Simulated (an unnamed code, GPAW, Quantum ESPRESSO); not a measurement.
# MnAs: valence-band photoemission, part 2 of 9

Wanted: projected DOS of MnAs, weighted into photoemission and X-ray emission spectra, at several levels of theory.

unnamed code, Quantum ESPRESSO 7.5 and GPAW 26.7.0; DFT, LDA, plane-wave PAW, default files, scalar-relativistic (the session's first sound run).

So far: Starting point; The base run.

The database entry behind the starting cell differs from later determinations by our own check (0.1 to 0.3 % short, probably kX units), so it need not match the best structure at ambient conditions.

In doubt: warnings of the run leave room for a lower electronic state (step 3), so energies may not be the lowest and differences between runs may mislead.

### Step 2. The base run (continued)

Shapes are the site's partial DOS without matrix elements, which overweights lines from ligand s bands. Emission peaks, by row:

| line | energy (eV) | height (%) |
| --- | --- | --- |
| As K-beta valence | -3.3 | 100 |
| As K-beta valence, E along x | -3.35 | 100.3 |
| As K-beta valence, E along y | -3.35 | 100.3 |
| As K-beta valence, E along z | -3.25 | 99.48 |
| As L3-N1 | -10.95 | 100 |
| Mn L-alpha | -3.2 | 54.33 |
| Mn L-alpha | -2 | 100 |

The spectra weight each projected shell by its atomic cross section (Dirac–Hartree–Slater) and angular factor, for unpolarised light with the analyser at 45° from the beam. Broadening, on top of any smearing of the DOS itself: a Gaussian of 0.3 eV and a Lorentzian of 0.1 eV plus 0 times the binding energy (full widths), Fermi edge at 300 K. Curves are cut 10 eV under the photon energy, above any shell that the free atom's threshold puts out of reach, or at the lower edge of the window: 11.2 eV at 21.2 eV, 14.7 eV at 60 eV, 14.7 eV at 150 eV, 14.7 eV at 1486.7 eV and 14.7 eV at 5414.7 eV. A star in tables and legends marks shells that hold the states left over by the projection (1.2 % of the filled ones), a stand-in for orbitals that the files don't project on. Dipole terms alone, which is rough above 3 keV; no background, satellites or final-state effects.

Share of each shell in the spectrum's area (%), by photon energy:

| shell | 21.2 eV | 60 eV | 150 eV | 1486.7 eV | 5414.7 eV |
| --- | --- | --- | --- | --- | --- |
| As 4s | 0.1 | 1.5 | 2.6 | 27.4 | 54.7 |
| As 4p | 34.3 | 1.7 | 3.2 | 35.8 | 35.2 |
| Mn 4s | 0.1 | 0.2 | 0.3 | 2.6 | 4.4 |
| Mn 3d | 65.4 | 96.6 | 93.9 | 33.9 | 5.6 |

At this lattice the functional leaves a pressure of -14.2 GPa, which narrows the bands against the functional's own equilibrium. At the Fermi level the DOS is 3.12 states/eV a cell, and on the broadened curves Mn 3d holds 77 % of the total there.

### Step 3. Antiparallel moments

The spectrum can hang on the magnetic order, so an antiparallel start is tried.

input.yaml reads:

```yaml
crystal:
  lattice:
    - [3.71, 0.0, 0.0]
    - [-1.855, 3.212954248, 0.0]
    - [0.0, 0.0, 5.691]
  atoms:
    - { symbol: As, position: [0.6666666667, 0.3333333333, 0.75] }
    - { symbol: As, position: [0.3333333333, 0.6666666667, 0.25] }
    - { symbol: Mn, position: [0.0, 0.0, 0.5], spin: 4.0 }
    - { symbol: Mn, position: [0.0, 0.0, 0.0], spin: -4.0 }
magnetization:
  spin_polarized: true
kpoints:
  mp_grid: { grid: [12, 12, 6] }
  band_path:
    path:
      - [[0.0, 0.0, 0.0], [0.5, 0.0, 0.0], [0.333333, 0.333333, 0.0], [0.0, 0.0, 0.0], [0.0, 0.0, 0.5], [0.5, 0.0, 0.5], [0.333333, 0.333333, 0.5], [0.0, 0.0, 0.5]]
      - [[0.5, 0.0, 0.5], [0.5, 0.0, 0.0]]
      - [[0.333333, 0.333333, 0.5], [0.333333, 0.333333, 0.0]]
    npoints: 10
scf:
  occupations: { method: fermi_dirac, width: 0.05 }
  n_extra_bands: 12
hamiltonian:
  xc: lda
  pseudopotentials: { kind: paw }
output:
  forces: true
  stress: true
  dos:
    projected: true
    de: 0.05
    e_range: [-30, 12]
    nscf_kmesh: { grid: [18, 18, 12] }
  fatbands: true
```

Launch:

```console
$ dft run input.yaml --threads 4 --pin off --max-ram 8192MiB --backend cpu --events-out ev --progress --plain --runs-dir out
```

Numbers of over 12 decimals in the logs are rounded to 6 here.

The program printed:

```text
[...]
Crystal: 4 atoms, lattice volume = 67.837 Å³
Basis set: ecut = 420 eV, 1339 PW (Γ)
Bands: 42, of which v1, the nominal top of the filled ones, is band 30 counted from 1 (29 counted from 0)
Symmetry: 12 space group operations
[...]
k-points: 100 of 864
[...]
Starting moments: Σ|m| = 8 μB on 2 of 4 sites
Starting magnetic order: altermagnet, g-wave, bulk spin-momentum locking; spin-degenerate planes through Γ normal to [0 0 1], [1 -1 0], [1 2 0], [2 1 0] of the run's lattice
[...]
SCF iter  14: F=-17229.875868 eV  HF=-17229.875868 eV  |F-HF|=1.45e-8  |Δ(HF+E_count)|=   6.73e-9  Δρ=2.81e-6 (↑2.81e-6 ↓1.75e-6)  dr2=1.54e-8  dr2_m=3.80e-10  M=-0.000 μB ∫|m|=6.103 μB  ethr=9.04e-11  ⟨swp⟩=6.8  Hψ=31920  notcnv=0
SCF 1 converged in 14 iterations: F = -17229.875868 eV  dr2 = 1.54e-8
[...]
WARN: an SCF from ferromagnetic starting moments (0.00, 0.00, -4.00, -4.00 Bohr magnetons, atom by atom) was not made, by what the run has read of turns of its moments that order reads lower: the deck asks for what bars it, or types moments that do (magnetization.spin_polarized, in the input reference, names some of the keys), or the run goes by scf.lower_state_search: light, the default, which as a rule tries one only behind a close that has lost an order of both signs, or on which an open d or half-filled 4f shell of a PAW file has lost a moment that was set nearer to Hund's than to what is left; [rest of the remark cut]
NSCF: frozen V_eff on 93 k-points
[...]
SCF converged after 14 iterations
Magnetization: -0.0000 μB (30.0000 up, 30.0000 down)
Absolute magnetization: 6.1071 μB (∫|ρ↑−ρ↓|, with the PAW one-centre terms)
[...]
Per-site moments (μB) at R_I (Å): [(-8.829983023519227e-7, 1.060715), (-8.829983023914046e-7, 1.060715), (2.801576, 1.060715), (-2.801606, 1.060715)]
Free energy (F): -17229.875868 eV
[...]
Internal energy: -17229.840928 eV  (E = F + TS)
E sigma→0 (E₀):  -17229.858398 eV
Entropy (-TS):   -0.034940 eV (-8.735 meV/atom)
Fermi energy:    12.708015 eV
[...]
--- Forces (eV/Å), atoms counted from 1 ---
  atom   1  As    -0.00000000     0.00000000    -0.00001097
  atom   2  As    -0.00000000    -0.00000000     0.00001097
  atom   3  Mn     0.00000000    -0.00000000     0.00000000
  atom   4  Mn     0.00000000     0.00000000     0.00000000
  max |Σ_I F_I| component: 4.63e-18 eV/Å
--- Stress (GPa, compression-positive) ---
      -15.944068      -0.000000       0.000000
        0.000000     -15.944068      -0.000000
        0.000000      -0.000000     -15.149858
  P = ⅓ Tr σ = -15.6793 GPa (-156.793 kbar)
--- Band table (eV; the first three rows and the last of 200) ---
  k-point 0 ↑: bands = [... 26 lower, 11.8888, 11.8888, 13.2698, 13.2698, 13.4470, 13.4470, 14.1664, 14.2938, ... 8 higher]
  k-point 1 ↑: bands = [... 26 lower, 11.5944, 11.5944, 13.1418, 13.1418, 13.5160, 13.9056, 13.9056, 14.0658, ... 8 higher]
  k-point 2 ↑: bands = [... 26 lower, 11.1134, 11.1134, 12.3704, 13.0533, 13.0533, 13.6812, 14.5954, 14.5954, ... 8 higher]
  k-point 99 ↓: bands = [... 26 lower, 10.8995, 11.1428, 11.1428, 12.7176, 12.7176, 13.2270, 13.7749, 13.7749, ... 8 higher]
```

Elapsed: 28 s, on 4 threads of Arm Neoverse V2, shared host; peak memory 1.1 GiB; 1.8 min of CPU time.

This step gave:

- free energy: -17229.8759 eV
- energy at zero smearing: -17229.8584 eV
- smearing term TS: 0.03494 eV
- Fermi energy: 12.71 eV
- absolute magnetization: 6.107 μB
- site moments: -8.83e-7, -8.83e-7, 2.802, -2.802 μB
- symmetry operations: 12
- pressure: -15.68 GPa
- share of occupied states in no projected shell: 0.0124 of the occupied states in the window
- DOS at the Fermi level: 3.921 states/eV/cell

Electronic bands along the path, in eV, zero at the Fermi level; # counts the bands kept:

| point | up #11 | up #12 | up #13 | up #14 | down #11 | down #12 | down #13 | down #14 |
| --- | --- | --- | --- | --- | --- | --- | --- | --- |
| Γ | 0.56 | 0.56 | 0.74 | 0.74 | 0.56 | 0.56 | 0.74 | 0.74 |
| halfway | -0.91 | -0.14 | 0.46 | 1.02 | -0.91 | -0.14 | 0.46 | 1.02 |
| M | -1.47 | -0.58 | -0.26 | 0.96 | -1.47 | -0.58 | -0.26 | 0.96 |
| halfway | -1.21 | -0.49 | -0.32 | 0.86 | -1.21 | -0.49 | -0.32 | 0.86 |
| K | -1.23 | -0.43 | -0.43 | 0.57 | -1.23 | -0.43 | -0.43 | 0.57 |
| halfway | -0.59 | -0.49 | 0.65 | 0.72 | -0.59 | -0.49 | 0.65 | 0.72 |
| Γ | 0.56 | 0.56 | 0.74 | 0.74 | 0.56 | 0.56 | 0.74 | 0.74 |
| halfway | 0.22 | 0.39 | 0.39 | 1.16 | 0.22 | 0.39 | 0.39 | 1.16 |
| A | -0.86 | 0.31 | 0.31 | 0.79 | -0.86 | 0.31 | 0.31 | 0.79 |
| halfway | -0.85 | 0.10 | 0.15 | 0.89 | -0.85 | 0.10 | 0.15 | 0.89 |
| L | -1.49 | -0.11 | 0.87 | 0.90 | -1.49 | -0.11 | 0.87 | 0.90 |
| halfway | -1.53 | -0.20 | 0.49 | 0.53 | -1.53 | -0.20 | 0.49 | 0.53 |
| H | -1.56 | 0.01 | 0.01 | 0.52 | -1.56 | 0.01 | 0.01 | 0.52 |
| halfway | -0.88 | -0.26 | 0.17 | 0.81 | -0.88 | -0.26 | 0.16 | 0.81 |
| A | -0.86 | 0.31 | 0.31 | 0.79 | -0.86 | 0.31 | 0.31 | 0.79 |
| jump to L | -1.49 | -0.11 | 0.87 | 0.90 | -1.49 | -0.11 | 0.87 | 0.90 |
| halfway | -1.47 | -0.29 | 0.19 | 0.95 | -1.47 | -0.29 | 0.19 | 0.95 |
| M | -1.47 | -0.58 | -0.26 | 0.96 | -1.47 | -0.58 | -0.26 | 0.96 |
| jump to H | -1.56 | 0.01 | 0.01 | 0.52 | -1.56 | 0.01 | 0.01 | 0.52 |
| halfway | -1.42 | -0.17 | -0.17 | 0.56 | -1.42 | -0.17 | -0.17 | 0.56 |
| K | -1.23 | -0.43 | -0.43 | 0.57 | -1.23 | -0.43 | -0.43 | 0.57 |

Of the projections kept (As s, As p, Mn s, Mn d, not projected), the largest for each band there; the rest of the weight can lie on other orbitals:

| point | up #11 | up #12 | up #13 | up #14 | down #11 | down #12 | down #13 | down #14 |
| --- | --- | --- | --- | --- | --- | --- | --- | --- |
| Γ | Mn d 0.98 | Mn d 0.98 | As p 0.95 | As p 0.95 | Mn d 0.98 | Mn d 0.98 | As p 0.95 | As p 0.95 |
| M | Mn d 0.88 | Mn d 0.84 | Mn d 0.90 | Mn d 0.99 | Mn d 0.88 | Mn d 0.84 | Mn d 0.90 | Mn d 0.99 |
| K | Mn d 0.80 | Mn d 0.77 | Mn d 0.77 | Mn d 0.82 | Mn d 0.80 | Mn d 0.77 | Mn d 0.77 | Mn d 0.82 |
| Γ | Mn d 0.98 | Mn d 0.98 | As p 0.95 | As p 0.95 | Mn d 0.98 | Mn d 0.98 | As p 0.95 | As p 0.95 |
| A | Mn d 0.46 | Mn d 0.96 | Mn d 0.96 | Mn d 0.67 | Mn d 0.46 | Mn d 0.96 | Mn d 0.96 | Mn d 0.67 |
| L | Mn d 0.90 | Mn d 0.87 | As p 0.62 | Mn d 0.98 | Mn d 0.90 | Mn d 0.87 | As p 0.62 | Mn d 0.98 |

This run's widths, added to any smearing of the DOS itself: Gaussian 0.1 eV, Lorentzian 0.1 eV plus 0.08 an eV of depth. The intensity by binding energy, zero at the Fermi level; values in % of the maximum within 13 eV:

| binding energy (eV) | 21.2 eV | 150 eV | 400 eV | 1486.7 eV | 8047.8 eV |
| --- | --- | --- | --- | --- | --- |
| -1.0 | 1.61 | 1.51 | 1.62 | 1.94 | 0.639 |
| -0.5 | 2.86 | 2.94 | 3.09 | 3.36 | 0.970 |
| 0.0 | 29.8 | 36.3 | 37.1 | 34.4 | 7.95 |
| 0.5 | 37.6 | 47.5 | 48.3 | 44.2 | 10.5 |
| 1.0 | 38.4 | 40.9 | 42.3 | 41.4 | 8.62 |
| 1.5 | 72.8 | 97.9 | 97.9 | 79.9 | 12.6 |
| 2.0 | 66.6 | 76.7 | 78.2 | 70.8 | 12.4 |
| 2.5 | 85.4 | 65.1 | 70.9 | 86.1 | 19.3 |
| 3.0 | 89.1 | 58.8 | 65.9 | 89.1 | 21.8 |
| 3.5 | 82.9 | 47.8 | 55.5 | 83.1 | 22.2 |
| 4.0 | 46.9 | 19.0 | 24.5 | 48.3 | 16.0 |
| 4.5 | 48.2 | 14.5 | 20.9 | 50.3 | 18.5 |
| 5.0 | 53.3 | 12.1 | 19.8 | 55.6 | 21.3 |
| 5.5 | 35.4 | 7.45 | 12.7 | 37.9 | 15.2 |
| 6.0 | 13.2 | 3.19 | 5.21 | 15.0 | 6.51 |
| 6.5 | 4.91 | 1.55 | 2.38 | 6.64 | 3.52 |
| 7.0 | 2.74 | 1.07 | 1.63 | 4.80 | 3.14 |
| 7.5 | 1.84 | 0.866 | 1.37 | 4.47 | 3.47 |
| 8.0 | 1.36 | 0.795 | 1.34 | 4.92 | 4.34 |
| 8.5 | 1.10 | 0.829 | 1.51 | 6.24 | 5.99 |
| 9.0 | 0.973 | 1.01 | 2.00 | 9.09 | 9.23 |
| 9.5 | 1.00 | 1.54 | 3.24 | 15.7 | 16.6 |
| 10.0 | 1.39 | 3.13 | 6.87 | 34.6 | 37.2 |
| 10.5 | 2.55 | 6.96 | 15.6 | 80.2 | 86.7 |
| 11.0 | 2.56 | 6.94 | 16.3 | 85.8 | 92.4 |
| 11.5 | - | 4.41 | 10.9 | 58.3 | 62.3 |
| 12.0 | - | 2.76 | 6.97 | 37.8 | 40.1 |
| 12.5 | - | 1.72 | 4.36 | 23.6 | 25.0 |
| 13.0 | - | 1.01 | 2.49 | 13.3 | 14.0 |
| 13.5 | - | 0.612 | 1.43 | 7.41 | 7.76 |
| 14.0 | - | 0.420 | 0.940 | 4.71 | 4.90 |

Spectra as before, but with a recipe of its own (widths, and in some runs the light), which changes peak heights and what is resolved: Gaussian 0.1 eV, Lorentzian 0.1 eV plus 0.08 times the binding energy, linear light, analyser at 0°, Fermi edge at 20 K; some photon energies differ too.

Side by side:

| quantity | this run | base run | difference |
| --- | --- | --- | --- |
| DOS at the Fermi level (states/eV/cell) | 3.9215 | 3.1207 | 0.801 |

### Step 4. Without spin

Switching spin off shows what the exchange splitting does.

Edit input.yaml of step 3 so:

```diff
@@ -8,6 +8,4 @@
     - { symbol: As, position: [0.3333333333, 0.6666666667, 0.25] }
-    - { symbol: Mn, position: [0.0, 0.0, 0.5], spin: 4.0 }
-    - { symbol: Mn, position: [0.0, 0.0, 0.0], spin: -4.0 }
-magnetization:
-  spin_polarized: true
+    - { symbol: Mn, position: [0.0, 0.0, 0.5] }
+    - { symbol: Mn, position: [0.0, 0.0, 0.0] }
 kpoints:
```

The program printed:

```text
[...]
Crystal: 4 atoms, lattice volume = 67.837 Å³
Basis set: ecut = 420 eV, 1339 PW (Γ)
Bands: 42, of which v1, the nominal top of the filled ones, is band 30 counted from 1 (29 counted from 0)
Symmetry: 24 space group operations
[...]
k-points: 76 of 864
[...]
SCF iter   1: F=—  HF=-17228.808264 eV  |F-HF|=—  |Δ(HF+E_count)|=         —  Δρ=7.14e-3  dr2=1.18e-2  ethr=1.77e-3  ⟨swp⟩=5.1  Hψ=11006  notcnv=0  defer=81
[...]
SCF iter   8: F=-17228.804719 eV  HF=-17228.804719 eV  |F-HF|=1.64e-9  |Δ(HF+E_count)|=   3.51e-9  Δρ=3.89e-6  dr2=1.55e-8  ethr=1.67e-10  ⟨swp⟩=7.7  Hψ=11506  notcnv=0
SCF 1 converged in 8 iterations: F = -17228.804719 eV  dr2 = 1.55e-8
[...]
SCF converged after 8 iterations
Free energy (F): -17228.804719 eV
[...]
Internal energy: -17228.712841 eV  (E = F + TS)
E sigma→0 (E₀):  -17228.758780 eV
Entropy (-TS):   -0.091878 eV (-22.970 meV/atom)
Fermi energy:    12.433572 eV
[...]
--- Stress (GPa, compression-positive) ---
      -26.115998      -0.000000       0.000000
        0.000000     -26.115998      -0.000000
        0.000000      -0.000000     -29.674599
  P = ⅓ Tr σ = -27.3022 GPa (-273.022 kbar)
--- Band table (eV; the first three rows and the last of 76) ---
  k-point 0: bands = [... 26 lower, 11.6906, 11.6906, 12.5681, 12.5681, 13.3183, 13.3183, 13.7589, 14.1502, ... 8 higher]
  k-point 1: bands = [... 26 lower, 11.4804, 11.4804, 12.3841, 12.3841, 13.5178, 13.5447, 13.7893, 13.7893, ... 8 higher]
  k-point 2: bands = [... 26 lower, 11.6400, 11.6400, 12.1352, 12.1352, 12.6643, 13.0052, 14.5766, 14.5766, ... 8 higher]
  k-point 75: bands = [... 26 lower, 11.9425, 11.9425, 12.0168, 12.0168, 12.7356, 12.7356, 12.9334, 12.9334, ... 8 higher]
```

Run time: 9 s. Hardware: 4 threads; peak memory 0.59 GiB; 35 s of CPU time.

This step gave:

| Quantity | Value |
| --- | --- |
| free energy | -17228.8047 eV |
| energy at zero smearing | -17228.7588 eV |
| smearing term TS | 0.09188 eV |
| Fermi energy | 12.43 eV |
| symmetry operations | 24 |
| pressure | -27.30 GPa |
| share of occupied states in no projected shell | 0.0128 of the occupied states in the window |
| DOS at the Fermi level | 11.11 states/eV/cell |

The electronic bands at the labelled points (eV, zero at the Fermi level; # counts the bands kept):

| point | #9 | #10 | #11 | #12 | #13 | #14 | #15 | #16 |
| --- | --- | --- | --- | --- | --- | --- | --- | --- |
| Γ | -0.74 | -0.74 | 0.13 | 0.13 | 0.88 | 0.88 | 1.32 | 1.72 |
| halfway | -1.56 | -0.47 | -0.04 | -0.01 | 0.13 | 0.54 | 1.09 | 1.75 |
| M | -1.65 | -0.23 | -0.20 | -0.19 | -0.19 | 0.19 | 0.29 | 1.07 |
| halfway | -1.08 | -0.20 | -0.17 | -0.12 | 0.00 | 0.23 | 0.28 | 1.39 |
| K | -0.93 | -0.20 | -0.20 | -0.03 | -0.03 | 0.09 | 1.06 | 1.06 |
| halfway | -1.39 | -0.36 | -0.07 | -0.05 | 0.11 | 0.47 | 1.04 | 2.33 |
| Γ | -0.74 | -0.74 | 0.13 | 0.13 | 0.88 | 0.88 | 1.32 | 1.72 |
| halfway | -0.89 | -0.89 | -0.17 | -0.17 | 0.61 | 0.84 | 1.74 | 1.74 |
| A | -0.56 | -0.56 | -0.56 | -0.56 | 0.13 | 0.13 | 2.89 | 2.89 |
| halfway | -0.82 | -0.82 | -0.42 | -0.42 | 0.67 | 0.67 | 1.52 | 1.52 |
| L | -0.83 | -0.83 | -0.06 | -0.06 | 0.03 | 0.03 | 1.58 | 1.58 |
| halfway | -0.69 | -0.69 | -0.14 | -0.14 | 0.04 | 0.04 | 0.87 | 0.87 |
| H | -0.49 | -0.49 | -0.42 | -0.42 | 0.30 | 0.30 | 0.50 | 0.50 |
| halfway | -0.75 | -0.75 | -0.41 | -0.41 | 0.72 | 0.72 | 0.98 | 0.98 |
| A | -0.56 | -0.56 | -0.56 | -0.56 | 0.13 | 0.13 | 2.89 | 2.89 |
| jump to L | -0.83 | -0.83 | -0.06 | -0.06 | 0.03 | 0.03 | 1.58 | 1.58 |
| halfway | -1.53 | -0.34 | -0.15 | -0.12 | -0.01 | 0.20 | 0.49 | 1.44 |
| M | -1.65 | -0.23 | -0.20 | -0.19 | -0.19 | 0.19 | 0.29 | 1.07 |
| jump to H | -0.49 | -0.49 | -0.42 | -0.42 | 0.30 | 0.30 | 0.50 | 0.50 |
| halfway | -0.79 | -0.36 | -0.36 | -0.04 | 0.11 | 0.11 | 0.73 | 0.73 |
| K | -0.93 | -0.20 | -0.20 | -0.03 | -0.03 | 0.09 | 1.06 | 1.06 |

Of the projections kept (As s, As p, Mn s, Mn d, not projected), the largest for each band there; the rest of the weight can lie on other orbitals:

| point | #9 | #10 | #11 | #12 | #13 | #14 | #15 | #16 |
| --- | --- | --- | --- | --- | --- | --- | --- | --- |
| Γ | Mn d 0.98 | Mn d 0.98 | Mn d 1.00 | Mn d 1.00 | As p 0.96 | As p 0.96 | Mn d 0.88 | As p 0.99 |
| M | As p 0.97 | Mn d 0.96 | Mn d 0.99 | Mn d 0.99 | Mn d 0.89 | Mn d 1.00 | Mn d 0.95 | Mn d 0.79 |
| K | Mn d 0.90 | Mn d 0.94 | Mn d 0.94 | Mn d 0.99 | Mn d 0.99 | Mn d 0.87 | Mn d 0.66 | Mn d 0.66 |
| Γ | Mn d 0.98 | Mn d 0.98 | Mn d 1.00 | Mn d 1.00 | As p 0.96 | As p 0.96 | Mn d 0.88 | As p 0.99 |
| A | Mn d 0.98 | Mn d 0.98 | Mn d 0.98 | Mn d 0.98 | Mn d 0.62 | Mn d 0.62 | As p 0.65 | As p 0.65 |
| L | Mn d 0.90 | Mn d 0.90 | Mn d 0.99 | Mn d 0.99 | Mn d 0.92 | Mn d 0.92 | Mn d 0.48 | Mn d 0.48 |

Side by side:

| quantity | this run | base run | difference |
| --- | --- | --- | --- |
| DOS at the Fermi level (states/eV/cell) | 11.108 | 3.1207 | 7.99 |

Of the bands kept, 4 cross the Fermi level on this path.

(Continued in part 3 of 9.)

[Logs are printed without paths, hosts, clocks, repeated set-up lines and the standing remarks that a program may print on its own settings, such as how far it seeks lower states.]

[Hosts, paths, dates, database ids (printed as entryN), source tags and the programs' standing remarks are cut or masked in the printed files.]

[Maps of the electrostatic potential energy from the unnamed code leave out the sawtooth potential of an applied field or a dipole correction, so their vacuum need not be flat; work functions include it.]

[Peak lists hold at most the 14 tallest peaks of each spectrum; further lines can be left out.]
